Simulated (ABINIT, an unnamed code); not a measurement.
# Excitons of LiBr (P6_3mc): kernels and approximations, part 3 of 3

Wanted: excitons and ε₂ of LiBr (P6_3mc), with cost.

ABINIT 10.8.3 and the unnamed code; LDA and many-body steps on it, plane waves. Known limits of the many-body steps: not at the basis limit; no spin-orbit coupling; coarse k mesh; bindings not settled in the k mesh.

So far. Step 8 (Dielectric constant by perturbation theory): The field response gives a mean ε∞ of 2.85, which the model screening below takes as its input. Step 10 (Empty states on the mesh, 3×3×2 mesh, 26 bands): On this mesh the gap is 5.143 eV.

## (12) Screening cutoff above the file's

Level of this step: Bethe-Salpeter equation on LDA with a scissors shift, plane waves, norm-conserving pseudopotentials (ABINIT).

run.abi

```
acell 3*1.0 Angstrom
rprim 
  4.139870978409 -0.000000000002 0.000000000000
  -2.069935489203 3.585233435693 0.000000000000
  0.000000000000 0.000000000000 6.693291490000
ntypat 2
znucl 3 35
natom 4
typat 1 1 2 2
xred 
  0.666666666667 0.333333333333 0.876875240000
  0.333333333333 0.666666666667 0.376875240000
  0.666666666667 0.333333333333 0.498122760000
  0.333333333333 0.666666666667 0.998122760000
pp_dirpath "pseudos"
pseudos "Li.upf, Br.upf"
ecut 33
ngkpt 3 3 2
nshiftk 1
shiftk 0 0 0
kptopt 1
chksymbreak 0
istwfk *1
occopt 1
irdwfk 1
optdriver 99
bs_calctype 1
mbpt_sciss 2.371 eV
bs_loband 5
nband 12
bs_exchange_term 1
bs_coulomb_term 11
bs_coupling 0
bs_algorithm 1
bs_freq_mesh 0 10 0.1 eV
zcut 0.15 eV
ecuteps 10.8
ecutwfn 16.5
inclvkb 2
irdscr 1
indata_prefix "in"
outdata_prefix "out"
tmpdata_prefix "tmp"
```

The run is started by

```console
OMP_NUM_THREADS=1 mpirun -n 4 abinit run.abi > log
```

Numbers of over 12 decimals in the logs are rounded to 6 here.

Log:

```text
.Version 10.8.3 of ABINIT. v10.8.2 released Aug 2026.

 Symmetries : space group P6_3 m c (#186); Bravais hP (primitive hexag.)
[... echo of the input left out ...]
== DATASET  1 ==================================================================
-   mpi_nproc: 4, omp_nthreads: 1 (-1 if OMP is not activated)

--- !DatasetInfo
iteration_state: {dtset: 1, }
dimensions: {natom: 4, nkpt: 6, mband: 12, nsppol: 1, nspinor: 1, nspden: 1, mpw: 2178, }
cutoff_energies: {ecut:  16.5, pawecutdg:  -1.0, }
electrons: {nelect:   2.00000000E+01, charge:   0.00000000E+00, occopt:   1.00000000E+00, tsmear:   1.00000000E-02, }

 Exciton: Calculation of dielectric properties by solving the Bethe-Salpeter equation
 in frequency domain and reciprocal space on a transitions basis set.
 Based on a program developed by L. Reining, V. Olevano, F. Sottile,
 S. Albrecht, and G. Onida. Incorporated in ABINIT by M. Giantomassi.

.Using double precision arithmetic ; gwpc =  8

[... cell and pseudopotentials left out ...]
--------------------------------------------------------------------------------

 ==== K-mesh for the wavefunctions ====
 Number of points in the irreducible wedge :     6
[... list of points left out ...]
 Together with 12 symmetry operations and time-reversal symmetry
 yields    18 points in the full Brillouin Zone.

 ==== Q-mesh for the screening function ====
 Number of points in the irreducible wedge :     6
[... list of points left out ...]
 Together with 12 symmetry operations and time-reversal symmetry
 yields    18 points in the full Brillouin Zone.

 vcoul_init : cutoff-mode = AUXILIARY_FUNCTION
 q-points for optical limit:   1
     1)      0.000010    0.000020    0.000030
 setmesh: FFT mesh size selected  =    20x   20x   36
[...]
Number of electrons calculated from density =   19.9899; Expected =   20.0000
 average of density, n =  0.029817
 r_s =    2.0005
 omega_plasma =   16.6568 [eV]

. Writing resonant excitonic Hamiltonian on file out_BSR; file size=   0.00 [Gb].
 Direct diagonalization of the resonant excitonic Hamiltonian, Matrix size= 216
. Using LAPACK sequential version.
 Excitonic eigenvalues in eV up to n=   32
   5.86481   5.88146   5.88165   6.21214   6.21225   7.24777   7.24880   7.26679
   7.26782   7.48093   7.53228   7.53396   7.53979   7.54158   7.59998   7.66864
   7.68133   7.69158   7.69227   7.71702   7.71753   7.80098   7.80104   7.84561
   7.84573   7.92489   7.92850   7.97667   7.97674   7.98394   7.98402   7.99544

 First excitonic eigenvalue=    5.86 [eV]
 Last  excitonic eigenvalue=   11.73 [eV]

 GW  direct gap       7.00  0.00 [eV]
 EXC direct gap       5.86  0.00 [eV]
 EXC binding energy   1.14  0.00 [eV]

 Excitonic eigenvalues up to the GW energy gap [eV]
  1 (  5.86  0.00)
  2 (  5.88  0.00)
  3 (  5.88  0.00)
  4 (  6.21  0.00)
  5 (  6.21  0.00)

 Macroscopic dielectric function:
 omega [eV] <KS_RPA_nlf>  <GW_RPA_nlf>  <BSE>
   0.0000   2.1713   0.0000   1.8635   0.0000   2.0804   0.0000
   0.1000   2.1716   0.0008   1.8636   0.0003   2.0806   0.0006
   0.2000   2.1724   0.0017   1.8639   0.0006   2.0813   0.0013
[...]
0.8000   2.1894   0.0069   1.8704   0.0026   2.0943   0.0053
   0.9000   2.1943   0.0079   1.8722   0.0029   2.0981   0.0060

 Writing KS-RPA macroscopic dielectric function without local fields to file: out_RPA_NLF_MDF
 Writing GW-RPA macroscopic dielectric function without local fields to file: out_GW_NLF_MDF
 Writing EXC Macroscopic dielectric function to file: out_EXC_MDF

== END DATASET(S) ==============================================================
================================================================================

 -outvars: echo values of variables after computation  --------
           etotal      0.0000000000E+00
            nband          12
             nkpt           6
          spgroup         186
 [... the other variables as echoed above ...]

 Calculation completed.
```

The run ended normally, though the input holds a fault or crude settings.

The fault put into this input: screening cutoff above the file's.

## (13) The runs together

| run | mesh | transitions | broadening (eV) | direct gap (eV) | lowest state (eV) | binding (eV) | mesh cell's term (eV) | tallest peak (eV) | height |
| --- | --- | --- | --- | --- | --- | --- | --- | --- | --- |
| excitons | 3×3×2 | 864 | 0.15 | 7.005 | 5.842 | 1.163 | 1.198 | 7.20 | 10.4 |
| triplet (no exchange term) | 3×3×2 | 324 | 0.15 | 7.005 | 5.807 | 1.198 | 1.198 | - | - |
| beyond Tamm-Dancoff | 3×3×2 | 324 | 0.15 | 7.005 | 5.850 | 1.155 | 1.198 | 7.20 | 8.10 |
| model screening | 3×3×2 | 864 | 0.15 | 7.005 | - | - | 1.184 | 7.40 | 8.75 |
| shifted k mesh (3×3×2) | 3×3×2 | 864 | 0.15 | 7.515 | - | - | 1.184 | 10.60 | 5.26 |

## (14) Summary of results

```json
{
  "excitons": "lowest state 5.842 eV (not settled in the k mesh)",
  "triplet (no exchange term)": "lowest state 5.807 eV (not settled in the k mesh)",
  "beyond Tamm-Dancoff": "lowest state 5.850 eV (not settled in the k mesh)",
  "model screening": "tallest peak 7.4 eV",
  "shifted k mesh (3×3×2)": "tallest peak 10.6 eV"
}
```

On the 3×3×2 mesh the lowest exciton lies at 5.842 eV, 1.163 eV below the direct gap; one cell of the mesh carries a screened Coulomb term of 1.20 eV by a cubic estimate, rough for this lattice, so this binding is not shown settled. Triplet (no exchange term), against «excitons (3×3×2)»: the lowest state moves by −0.035 eV (keys changed: nband, bs_exchange_term and bs_freq_mesh). Triplets are dark. Beyond Tamm-Dancoff, against «excitons (3×3×2)»: the lowest state moves by +0.008 eV (keys changed: nband, bs_coupling and bs_freq_mesh). Model screening, against «excitons (3×3×2)»: the tallest peak goes from 7.20 eV to 7.40 eV (keys changed: bs_coulomb_term, bs_algorithm, irdscr, mdf_epsinf, irdden, bs_haydock_niter and bs_haydock_tol). Shifted k mesh (3×3×2), against «model screening (3×3×2)»: the tallest peak goes from 7.40 eV to 10.60 eV (keys changed: shiftk, kptopt, bs_freq_mesh and ecuteps). For «beyond Tamm-Dancoff» the program prints the energy to 0.01 eV alone, so further digits and smaller shifts mean nothing. A rigid shift treats all transitions alike. In the G0W0 table the openings from the upper filled bands to the empty bands at the same k run from +2.37 to +2.63 eV (median +2.50), where the shift is +2.37 eV, so peaks stand off by such differences. Lines within a few meV of each other can be one level split by numerical noise, or distinct levels. Screening is static and electronic alone, and only transitions inside the band window count. The 3×3×2 mesh is coarse for this cell, which bears on the long-range parts of exchange and screening. The many-body steps are scalar-relativistic: spin-orbit coupling is not in them.

[Paths, hosts, dates, memory and timing lines, banners, echoed tables and standing remarks are left out of the program output.]

[Logs are printed without paths, hosts, clocks, repeated set-up lines and the standing remarks that a program may print on its own settings, such as how far it seeks lower states.]

[Runs of the session that timed out or met a known fault of the program may be left out.]

[Hosts, paths, dates, database ids (printed as entryN), source tags and the programs' standing remarks are cut or masked in the printed files.]

[G0W0 gaps are taken among the corrected bands and points alone; a level outside them can change the order at an edge.]

[Where the unnamed code stands beside ABINIT at settings called matched, ABINIT's density can come from a denser mesh and the files from another edition; pairs whose starting gaps differed by over 0.03 eV were left out, so agreement reads better than it is.]
